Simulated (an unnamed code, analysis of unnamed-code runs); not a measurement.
# V_S (+1) in a 56-atom cell of Al2ZnS4 (Fd-3m)

Aim: the structure, spin and electronic states of V_S in Al2ZnS4 (Fd-3m) with charge +1. The model is a cell of 56 host atoms with 1 S taken out.

Method: plane-wave PAW DFT, PBEsol; relaxation and single points of a defect supercell at fixed charge in a uniform background, in the unnamed code.

## Step 1: Set-up

The cell holds 55 atoms: 16 Al, 8 Zn and 31 S. Cell: a = 9.974 Å, b = 9.974 Å, c = 9.974 Å, α = 90.0°, β = 90.0°, γ = 90.0°. It derives from Al2ZnS4 (space group Fd-3m). Nearest the centre at fractional (0.384, 0.616, 0.616): Zn18 at 2.32 Å, Al1 at 2.41 Å, Al12 at 2.41 Å, Al6 at 2.41 Å, S32 at 3.27 Å, S55 at 3.27 Å, S50 at 3.27 Å, S40 at 3.53 Å. The cell carries charge +1.

The host's dielectric constants go in as inputs: 6.54 for the electrons alone, 11.03 with the ions, from a response run on this crystal (DFPT, PBEsol) at that run's own cell.

The cell's shortest repeat is 10.0 Å.

The total moment is held at 1 μB.

## Step 2: Relaxing the atoms, PBEsol

Random displacements of about 0.05 Å break the site symmetry at the start, so that the relaxation can reach a distorted minimum if there is one. Forces are taken at the zone centre alone. The cell holds 1 electron fewer than the neutral one, with a uniform background that keeps it neutral on the whole. The electron count is odd, so at least one spin is unpaired; this run locks the moment at 1 μB.

The input, qp1_M1.relax_smeared/input.yaml:

```yaml
crystal:
  lattice:
    - [9.97351626, 0.0, 0.0]
    - [0.0, 9.97351626, 0.0]
    - [0.0, 0.0, 9.97351626]
  atoms:
    - { symbol: Al, position: [0.375, 0.375, 0.625] }
    - { symbol: Al, position: [0.375, 0.875, 0.125] }
    - { symbol: Al, position: [0.875, 0.375, 0.125] }
    - { symbol: Al, position: [0.875, 0.875, 0.625] }
    - { symbol: Al, position: [0.375, 0.125, 0.875] }
    - { symbol: Al, position: [0.375, 0.625, 0.375] }
    - { symbol: Al, position: [0.875, 0.125, 0.375] }
    - { symbol: Al, position: [0.875, 0.625, 0.875] }
    - { symbol: Al, position: [0.125, 0.125, 0.625] }
    - { symbol: Al, position: [0.125, 0.625, 0.125] }
    - { symbol: Al, position: [0.625, 0.125, 0.125] }
    - { symbol: Al, position: [0.625, 0.625, 0.625] }
    - { symbol: Al, position: [0.125, 0.375, 0.875] }
    - { symbol: Al, position: [0.125, 0.875, 0.375] }
    - { symbol: Al, position: [0.625, 0.375, 0.375] }
    - { symbol: Al, position: [0.625, 0.875, 0.875] }
    - { symbol: Zn, position: [0.25, 0.25, 0.25] }
    - { symbol: Zn, position: [0.25, 0.75, 0.75] }
    - { symbol: Zn, position: [0.75, 0.25, 0.75] }
    - { symbol: Zn, position: [0.75, 0.75, 0.25] }
    - { symbol: Zn, position: [0.0, 0.0, 0.0] }
    - { symbol: Zn, position: [0.0, 0.5, 0.5] }
    - { symbol: Zn, position: [0.5, 0.0, 0.5] }
    - { symbol: Zn, position: [0.5, 0.5, 0.0] }
    - { symbol: S, position: [0.38407402, 0.11592598, 0.11592598] }
    - { symbol: S, position: [0.38407402, 0.61592598, 0.61592598] }
    - { symbol: S, position: [0.88407402, 0.11592598, 0.61592598] }
    - { symbol: S, position: [0.88407402, 0.61592598, 0.11592598] }
    - { symbol: S, position: [0.36592598, 0.36592598, 0.86592598] }
    - { symbol: S, position: [0.36592598, 0.86592598, 0.36592598] }
    - { symbol: S, position: [0.86592598, 0.36592598, 0.36592598] }
    - { symbol: S, position: [0.86592598, 0.86592598, 0.86592598] }
    - { symbol: S, position: [0.38407402, 0.38407402, 0.38407402] }
    - { symbol: S, position: [0.38407402, 0.88407402, 0.88407402] }
    - { symbol: S, position: [0.88407402, 0.38407402, 0.88407402] }
    - { symbol: S, position: [0.88407402, 0.88407402, 0.38407402] }
    - { symbol: S, position: [0.36592598, 0.13407402, 0.63407402] }
    - { symbol: S, position: [0.36592598, 0.63407402, 0.13407402] }
    - { symbol: S, position: [0.86592598, 0.13407402, 0.13407402] }
    - { symbol: S, position: [0.86592598, 0.63407402, 0.63407402] }
    - { symbol: S, position: [0.13407402, 0.36592598, 0.63407402] }
    - { symbol: S, position: [0.13407402, 0.86592598, 0.13407402] }
    - { symbol: S, position: [0.63407402, 0.36592598, 0.13407402] }
    - { symbol: S, position: [0.63407402, 0.86592598, 0.63407402] }
    - { symbol: S, position: [0.13407402, 0.13407402, 0.86592598] }
    - { symbol: S, position: [0.13407402, 0.63407402, 0.36592598] }
    - { symbol: S, position: [0.63407402, 0.13407402, 0.36592598] }
    - { symbol: S, position: [0.63407402, 0.63407402, 0.86592598] }
    - { symbol: S, position: [0.11592598, 0.38407402, 0.11592598] }
    - { symbol: S, position: [0.11592598, 0.88407402, 0.61592598] }
    - { symbol: S, position: [0.61592598, 0.38407402, 0.61592598] }
    - { symbol: S, position: [0.61592598, 0.88407402, 0.11592598] }
    - { symbol: S, position: [0.11592598, 0.11592598, 0.38407402] }
    - { symbol: S, position: [0.11592598, 0.61592598, 0.88407402] }
    - { symbol: S, position: [0.61592598, 0.11592598, 0.88407402] }
    - { symbol: S, position: [0.61592598, 0.61592598, 0.38407402] }
  supercell: [1, 1, 1]
  defects: [{ vacancy: 25 }]
total_charge: 1
basis:
  ecutwfc: 420
  xc_grid: 2
hamiltonian:
  xc: pbesol
  pseudopotentials: { kind: paw, paw: { folder: soft_1 }, xc_functional: pbe }
kpoints:
  mp_grid: { grid: [1, 1, 1] }
magnetization:
  spin_polarized: true
  initial_magnetization: 1
  spin_locking: { lock_magnetization: hard }
scf:
  occupations: { method: fermi_dirac, width: 0.01 }
  max_iter: 80
output:
  forces: true
  charged_corrections: { epsilon: 6.54, static_epsilon: 11.03 }
relax:
  f_tol: 0.01
  max_steps: 80
  random_displacement: { amplitude: 0.05, seed: 3479 }
checkpoint:
  write: "../qp1_M1.relax_smeared.run"
  compress: false
  write_wavefunctions: true
  write_every: 100000
```

Started as:

```
> dft run input.yaml --threads 4 --pin off --max-ram 11304MiB --backend cpu --events-out ev --progress --plain --runs-dir out
```

Numbers of over 12 decimals in the logs are rounded to 6 here.

Log:

```text
[... repeated set-up lines and file paths are left out, and long positions are rounded to six places ...]
Engine: dft, aarch64-unknown-linux-gnu
Pseudopotentials: kind: paw
Pseudopotential: Al, paw, valence charge 3, recommended cutoff 420 eV (normal), soft_1/Al.paw
Pseudopotential: Zn, paw, valence charge 12, recommended cutoff 420 eV (normal), soft_1/Zn.paw
Pseudopotential: S, paw, valence charge 6, recommended cutoff 420 eV (normal), soft_1/S.paw
Functional definition: PBEsol
  exchange = pbesol_x
  correlation = pbesol_c
Crystal: 55 atoms, lattice volume = 992.076 Å³
Basis set: ecut = 420 eV, 19381 PW (Γ), exchange–correlation on 144×144×144 points (8 copies of the dense FFT grid, shifted against one another)
Bands: 220, of which v1, the nominal top of the filled ones, is band 165 counted from 1 (164 counted from 0)
Symmetry: 1 space group operations
k-points: 1
Non-local potential: Al, projectors of the file, l = 0: 2, l = 1: 2, l = 2: 1
Non-local potential: Zn, projectors of the file, l = 0: 2, l = 1: 2, l = 2: 3, l = 3: 1
Non-local potential: S, projectors of the file, l = 0: 2, l = 1: 2, l = 2: 1
PAW form: soft (Blöchl's): semilocal exchange-correlation on the pseudo side does not see the compensation charge
PAW frozen core: Al, regenerated for the run's functional, and the local potential with it (the file was generated under x = pbe(κ = 0.804, μ = 0.219515), c = pbe(β = 0.066725))
PAW frozen core: Zn, regenerated for the run's functional, and the local potential with it (the file was generated under x = pbe(κ = 0.804, μ = 0.219515), c = pbe(β = 0.066725))
PAW frozen core: S, regenerated for the run's functional, and the local potential with it (the file was generated under x = pbe(κ = 0.804, μ = 0.219515), c = pbe(β = 0.066725))
PAW one-centre angular grid: Al, 110 points (default); XC on 64 Gauss nodes
PAW one-centre angular grid: Zn, 590 points (default); XC on 64 Gauss nodes
PAW one-centre angular grid: S, 110 points (default); XC on 64 Gauss nodes
Initial density: superposition of atomic densities (chi_scale 0.1, normalization cell, long waves kept (reshape's long-wave potential 0.15 eV rms))
Starting moments: Σ|m| = 1 μB on 55 of 55 sites
Initial wavefunctions: pseudopotential atomic-orbital guess
Functional: x = pbesol(κ = 0.804, μ = 0.123457), c = pbesol(β = 0.046)
SCF iter   1: F=—  HF=-62139.716429 eV  |F-HF|=—  |Δ(HF+E_count)|=         —  Δρ=2.85e-2 (↑2.71e-2 ↓2.85e-2)  dr2=2.26e1  dr2_m=2.41e-2  M=1.000 μB ∫|m|=1.007 μB  β_m=0.30  ethr=3.10e-3  ⟨swp⟩=10.0  Hψ=2571  notcnv=0  defer=78
preconditioner: auto → Resta (q_TF=auto, 2.270 Å⁻¹)  ε∞=4.7  [insulator: Δε(μ)=1.185 eV  Ē_g=11.148 eV  σ=0.010 eV  W_gap=1.00  n_scr=178 (ndim 8)  ℏωp=21.4 eV  f_vac=0.000  D(μ)=0.00/eV (n_scr^D=0)  ε∞_Penn≈4.7]
spin=Collinear: Resta preconditioning applied to the charge; magnetization (m = ρ↑ − ρ↓) channel mixes plain (no charge-response kernel on spin).
SCF iter   2: F=—  HF=-62135.105695 eV  |F-HF|=—  |Δ(HF+E_count)|=    4.61e0  Δρ=1.60e-2 (↑1.51e-2 ↓1.60e-2)  dr2=8.34e0  dr2_m=1.41e-2  M=1.000 μB ∫|m|=1.014 μB  β_m=0.47  ethr=3.10e-3  ⟨swp⟩=2.0  Hψ=787  notcnv=0  defer=97
SCF iter   3: F=—  HF=-62132.717675 eV  |F-HF|=—  |Δ(HF+E_count)|=    2.39e0  Δρ=5.74e-3 (↑5.49e-3 ↓5.74e-3)  dr2=1.06e0  dr2_m=2.72e-3  M=1.000 μB ∫|m|=1.047 μB  β_m=0.53  ethr=2.54e-3  ⟨swp⟩=3.5  Hψ=740  notcnv=0  defer=97
SCF iter   4: F=—  HF=-62132.576228 eV  |F-HF|=—  |Δ(HF+E_count)|=   1.41e-1  Δρ=2.42e-3 (↑2.42e-3 ↓2.36e-3)  dr2=1.28e-1  dr2_m=2.79e-4  M=1.000 μB ∫|m|=1.069 μB  β_m=0.77  ethr=3.22e-4  ⟨swp⟩=3.0  Hψ=706  notcnv=0  defer=98
SCF iter   5: F=—  HF=-62132.598162 eV  |F-HF|=—  |Δ(HF+E_count)|=   2.19e-2  Δρ=5.89e-4 (↑5.89e-4 ↓5.77e-4)  dr2=8.78e-3  dr2_m=5.36e-6  M=1.000 μB ∫|m|=1.077 μB  β_m=0.71  ethr=3.88e-5  ⟨swp⟩=3.0  Hψ=714  notcnv=0  defer=98
SCF iter   6: F=—  HF=-62132.598022 eV  |F-HF|=—  |Δ(HF+E_count)|=   1.40e-4  Δρ=3.47e-4 (↑3.47e-4 ↓3.34e-4)  dr2=2.67e-3  dr2_m=1.57e-6  M=1.000 μB ∫|m|=1.077 μB  β_m=0.62  ethr=2.67e-6  ⟨swp⟩=2.0  Hψ=622  notcnv=0  defer=98
SCF iter   7: F=—  HF=-62132.597665 eV  |F-HF|=—  |Δ(HF+E_count)|=   3.57e-4  Δρ=1.29e-4 (↑1.29e-4 ↓1.22e-4)  dr2=5.74e-4  dr2_m=6.36e-7  M=1.000 μB ∫|m|=1.078 μB  β_m=0.81  ethr=8.11e-7  ⟨swp⟩=2.0  Hψ=701  notcnv=0  defer=98
SCF iter   8: F=—  HF=-62132.598844 eV  |F-HF|=—  |Δ(HF+E_count)|=   1.18e-3  Δρ=3.20e-5 (↑3.20e-5 ↓3.00e-5)  dr2=4.55e-5  dr2_m=3.15e-8  M=1.000 μB ∫|m|=1.077 μB  β_m=0.83  ethr=1.74e-7  ⟨swp⟩=2.0  Hψ=610  notcnv=0  defer=98
SCF iter   9: F=—  HF=-62132.598874 eV  |F-HF|=—  |Δ(HF+E_count)|=   3.04e-5  Δρ=2.39e-5 (↑2.39e-5 ↓2.32e-5)  dr2=1.15e-5  dr2_m=1.32e-8  M=1.000 μB ∫|m|=1.077 μB  β_m=0.82  ethr=1.38e-8  ⟨swp⟩=2.0  Hψ=609  notcnv=0  defer=98
SCF iter  10: F=—  HF=-62132.598877 eV  |F-HF|=—  |Δ(HF+E_count)|=   2.61e-6  Δρ=1.57e-5 (↑1.57e-5 ↓1.54e-5)  dr2=4.86e-6  dr2_m=2.07e-9  M=1.000 μB ∫|m|=1.077 μB  β_m=0.66  ethr=3.49e-9  ⟨swp⟩=2.0  Hψ=609  notcnv=0  defer=98
SCF iter  11: F=-62132.598875 eV  HF=-62132.598875 eV  |F-HF|=7.39e-8  |Δ(HF+E_count)|=   1.71e-6  Δρ=1.71e-6 (↑1.71e-6 ↓1.66e-6)  dr2=9.60e-8  dr2_m=7.31e-10  M=1.000 μB ∫|m|=1.077 μB  ethr=7.60e-10  ⟨swp⟩=4.0  Hψ=1301  notcnv=0
SCF 1 converged in 11 iterations: F = -62132.598875 eV  dr2 = 9.60e-8
  greatest PAW one-centre occupation: 0.985 electrons in one spin orbital (limit 2), on the Zn atom at site 17 (counted from 0), in its partial waves of l = 2
relax step   1: F+E_penalty+E_count = -62132.59887527 eV  Δ(F+E_penalty+E_count) = +0.000e0 eV  max|allowed force component| = 1.220e0 eV/Å  Δτ_max = 0.0000 Å  (11 SCF iters, dr2 threshold 2.50e-6 eV, accepted)
[... the SCF cycles and remarks between the steps are left out from here to the last step ...]
relax step   2: F+E_penalty+E_count = -62133.51478557 eV  Δ(F+E_penalty+E_count) = -9.159e-1 eV  max|allowed force component| = 4.743e-1 eV/Å  Δτ_max = 0.1734 Å  (6 SCF iters, dr2 threshold 9.30e-5 eV, accepted)
relax step   3: F+E_penalty+E_count = -62133.69215719 eV  Δ(F+E_penalty+E_count) = -1.774e-1 eV  max|allowed force component| = 2.093e-1 eV/Å  Δτ_max = 0.0464 Å  (7 SCF iters, dr2 threshold 1.41e-5 eV, accepted)
relax step   4: F+E_penalty+E_count = -62133.73108751 eV  Δ(F+E_penalty+E_count) = -3.893e-2 eV  max|allowed force component| = 8.815e-3 eV/Å  Δτ_max = 0.0427 Å  (6 SCF iters, dr2 threshold 6.62e-6 eV, accepted)
iter 1 solved again at ethr=5.48e-10 eV; its pass at ethr=3.10e-3 eV (dr2=1.80e-6 eV) is discarded
SCF iter   1: F=—  HF=-62133.731088 eV  |F-HF|=—  |Δ(HF+E_count)|=         —  Δρ=6.09e-6 (↑6.02e-6 ↓6.09e-6)  dr2=1.80e-6  dr2_m=1.92e-9  M=1.000 μB ∫|m|=1.094 μB  β_m=0.30  ethr=5.48e-10  ⟨swp⟩=1.0  Hψ=1220  notcnv=0  defer=102
SCF iter   2: F=—  HF=-62133.731088 eV  |F-HF|=—  |Δ(HF+E_count)|=   1.28e-7  Δρ=4.08e-6 (↑4.03e-6 ↓4.08e-6)  dr2=9.29e-7  dr2_m=1.13e-9  M=1.000 μB ∫|m|=1.094 μB  β_m=0.57  ethr=5.47e-10  ⟨swp⟩=1.0  Hψ=338  notcnv=0  defer=102
SCF iter   3: F=—  HF=-62133.731088 eV  |F-HF|=—  |Δ(HF+E_count)|=   4.55e-8  Δρ=1.99e-6 (↑1.97e-6 ↓1.99e-6)  dr2=1.72e-7  dr2_m=1.33e-10  M=1.000 μB ∫|m|=1.094 μB  β_m=0.55  ethr=2.82e-10  ⟨swp⟩=2.5  Hψ=515  notcnv=0  defer=102
SCF iter   4: F=-62133.731088 eV  HF=-62133.731088 eV  |F-HF|=6.05e-9  |Δ(HF+E_count)|=   1.40e-9  Δρ=6.84e-7 (↑6.79e-7 ↓6.84e-7)  dr2=3.57e-8  dr2_m=2.14e-11  M=1.000 μB ∫|m|=1.094 μB  ethr=3.04e-11  ⟨swp⟩=4.0  Hψ=1345  notcnv=0
SCF 5 converged in 4 iterations: F = -62133.731088 eV  dr2 = 3.57e-8
relax step   5: F+E_penalty+E_count = -62133.73108810 eV  Δ(F+E_penalty+E_count) = -5.889e-7 eV  max|allowed force component| = 8.823e-3 eV/Å  Δτ_max = 0.0000 Å  (4 SCF iters, accepted)
NSCF: frozen V_eff on 1 k-points
the band table was solved once a step of the walk had ended and its energy, with any forces and stress, was formed, with the checks that follow a solve (2264 applications of the Hamiltonian). They found nothing against the state; [...]
SCF converged after 4 iterations
Magnetization: 1.0000 μB (165.0000 up, 164.0000 down)
Absolute magnetization: 1.1017 μB (∫|ρ↑−ρ↓|, with the PAW one-centre terms)
Spin contamination: 0.0025 ħ² per cell (⟨S²⟩ above its minimum at these occupations)
Per-site moments (μB) at R_I (Å): [(0.011397, 0.950441), (0.00582787, 0.989324), (0.00176298, 0.991166), [... 52 left out ...]
Free energy (F): -62133.731088 eV
Harris-Foulkes:  -62133.731088 eV  (|F-HF|=6.05e-9)
Internal energy: -62133.731088 eV  (E = F + TS)
E sigma→0 (E₀):  -62133.731088 eV
Fermi energy:    7.617979 (↑ 7.900402, ↓ 6.906815) eV
--- Per-component energies (eV) ---
  E_band       = 235.699412
  E_kinetic    = 4881.112637
  E_local      = -22464.518404  (includes V_loc(G=0)·N_el)
  E_nonlocal   = 7781.130861
  E_hartree    = 8607.473987
  E_xc         = -3971.138127
  E_vxc        = -3471.079825  (∫ρ·V_xc dr)
  E_paw        = -40542.529362  (= ΣΔE_a)
  E_vpaw       = -3705.885558  (= ΣTr[D̂ρ^β])
  E_aug_tail   = -0.001949  (compensation charges beyond the density's cutoff)
  E_ewald      = -16433.866233
  E_core_change = 8.605502  (= ΣΔE_core)
  E_smearing   = -0.000000  (= −TS)
  E_closure    = -0.000000  (closes the sum)
  E_deformation_potential = 13.147227  (in the stress; not in F)
  Σ components = -62133.731088   (vs F -62133.731088, Δ=0.00e0)
--- Forces (eV/Å), atoms counted from 1 ---
  atom   1  Al     0.00232549     0.00083370    -0.00404326
  atom   2  Al    -0.00582728    -0.00075817     0.00105089
  [... 3 atoms left out ...]
  atom   6  Al     0.00651700    -0.00127297    -0.00299837
  [... 5 atoms left out ...]
  atom  12  Al     0.00054442    -0.00207631    -0.00720579
  [... 5 atoms left out ...]
  atom  18  Zn     0.00663650    -0.00563942    -0.00436618
  [... 9 atoms left out ...]
  atom  28  S      0.00444634     0.00101397     0.00581118
  [... 3 atoms left out ...]
  atom  32  S      0.00317185    -0.00058088     0.00583354
  [... 10 atoms left out ...]
  atom  43  S     -0.00099296     0.00651200    -0.00392330
  [... 3 atoms left out ...]
  atom  47  S      0.00020841    -0.00129862     0.00489642
  [... 2 atoms left out ...]
  atom  50  S     -0.00388705     0.00256279    -0.00397079
  [... 4 atoms left out ...]
  atom  55  S     -0.00335431     0.00048855     0.00489544
  max |Σ_I F_I| component: 2.61e-5 eV/Å
--- Charged-cell corrections in eV (Makov–Payne, q = +1.000 e, ε = 11.030) ---
  F (periodic)     = -62133.731088  (uncorrected; the corrections below are reported, never added to it)
  E_corr1          = +0.185696  (monopole, q²α_M/2εL)
  F Makov-Payne    = -62133.545392  (F + E_corr1; no measured alignment; for a localised charge, not one spread in a band: unchecked)
  no potential alignment in this run, which stands beside a crystal: run the host's input off dft write-host-input, and read the two finished runs by dft place-levels (neither reads a slab, a wire or a sheet, whose cell leaves a vacuum)
--- Band table (eV) ---
  k-point 0 ↑: bands = ["-7.8568", "-7.1216", "-7.1211", "-7.0910", [... 212 left out ...] "13.2510", "13.2514", "13.3659", "13.3662"]
  k-point 0 ↓: bands = ["-7.8482", "-7.1153", "-7.1148", "-7.0831", [... 212 left out ...] "13.2687", "13.2692", "13.3816", "13.3820"]
--- Relaxed structure (5 steps of the walk, 5 accepted, 0 SCFs on fresh bases) ---
  F+E_penalty+E_count = -62133.73108810 eV   max|allowed force component| = 8.823e-3 eV/Å
  atoms:
    - { symbol: Al, position: [0.374345, 0.356153, 0.625442] }
    - { symbol: Al, position: [0.374055, 0.877438, 0.124949] }
    [... 3 atoms left out ...]
    - { symbol: Al, position: [0.374278, 0.625933, 0.355641] }
    [... 5 atoms left out ...]
    - { symbol: Al, position: [0.644267, 0.625933, 0.625520] }
    [... 5 atoms left out ...]
    - { symbol: Zn, position: [0.243778, 0.756504, 0.756030] }
    [... 9 atoms left out ...]
    - { symbol: S, position: [0.364739, 0.367891, 0.862748] }
    [... 3 atoms left out ...]
    - { symbol: S, position: [0.379942, 0.390792, 0.390222] }
    [... 10 atoms left out ...]
    - { symbol: S, position: [0.632430, 0.863253, 0.635046] }
    [... 3 atoms left out ...]
    - { symbol: S, position: [0.632502, 0.635578, 0.862778] }
    [... 2 atoms left out ...]
    - { symbol: S, position: [0.609520, 0.390790, 0.619796] }
    [... 4 atoms left out ...]
    - { symbol: S, position: [0.609498, 0.620279, 0.390309] }
```

Elapsed: 52 s, on 4 threads of Arm Neoverse V2, shared host; peak memory 1.5 GiB; 3.4 min of CPU time.

Step by step:

| step | energy less that of the first step (eV) | largest force component (eV/Å) |
| --- | --- | --- |
| 1 | 0.0000 | 1.2201 |
| 2 | -0.9159 | 0.4743 |
| 3 | -1.0933 | 0.2093 |
| 4 | -1.1322 | 0.0088 |
| 5 | -1.1322 | 0.0088 |

The atoms that moved most (Å, from the sites as typed, ahead of the random displacement, the mean shift of all atoms taken out):

| atom | dx | dy | dz | length |
| --- | --- | --- | --- | --- |
| Al12 | 0.198 | 0.000 | 0.001 | 0.198 |
| Al1 | -0.001 | -0.197 | 0.000 | 0.197 |
| Al6 | -0.001 | 0.000 | -0.197 | 0.197 |
| Zn18 | -0.056 | 0.056 | 0.056 | 0.097 |
| S39 | 0.096 | -0.004 | -0.004 | 0.096 |
| S37 | 0.005 | -0.004 | -0.096 | 0.096 |
| S36 | 0.005 | -0.095 | -0.004 | 0.095 |
| S55 | -0.058 | 0.034 | 0.058 | 0.089 |

The largest force component ends at 0.0088 eV/Å, within the tolerance of 0.01 eV/Å. The energy fell by 1.13 eV, counted from the randomly displaced start.

The atoms nearest to the centre after the run:

| atom | distance (Å) |
| --- | --- |
| Zn18 | 2.424 |
| Al1 | 2.594 |
| Al12 | 2.599 |
| Al6 | 2.600 |
| S50 | 3.178 |
| S32 | 3.180 |
| S55 | 3.181 |
| S28 | 3.495 |
| S40 | 3.497 |
| S47 | 3.498 |
| S45 | 3.500 |
| S43 | 3.501 |
| S29 | 3.503 |

(Part 1 of 2 ends here.)

[Logs are printed without paths, hosts, clocks, repeated set-up lines and the standing remarks that a program may print on its own settings, such as how far it seeks lower states.]

[Hosts, paths, dates, database ids (printed as entryN), source tags and the programs' standing remarks are cut or masked in the printed files.]

[A defect's name tells the site on which it was built; relaxed atoms can leave that site.]

[For some hosts the program warned that the k-mesh of the response run may be too coarse for force constants and the static dielectric constant; such warnings are not shown here.]
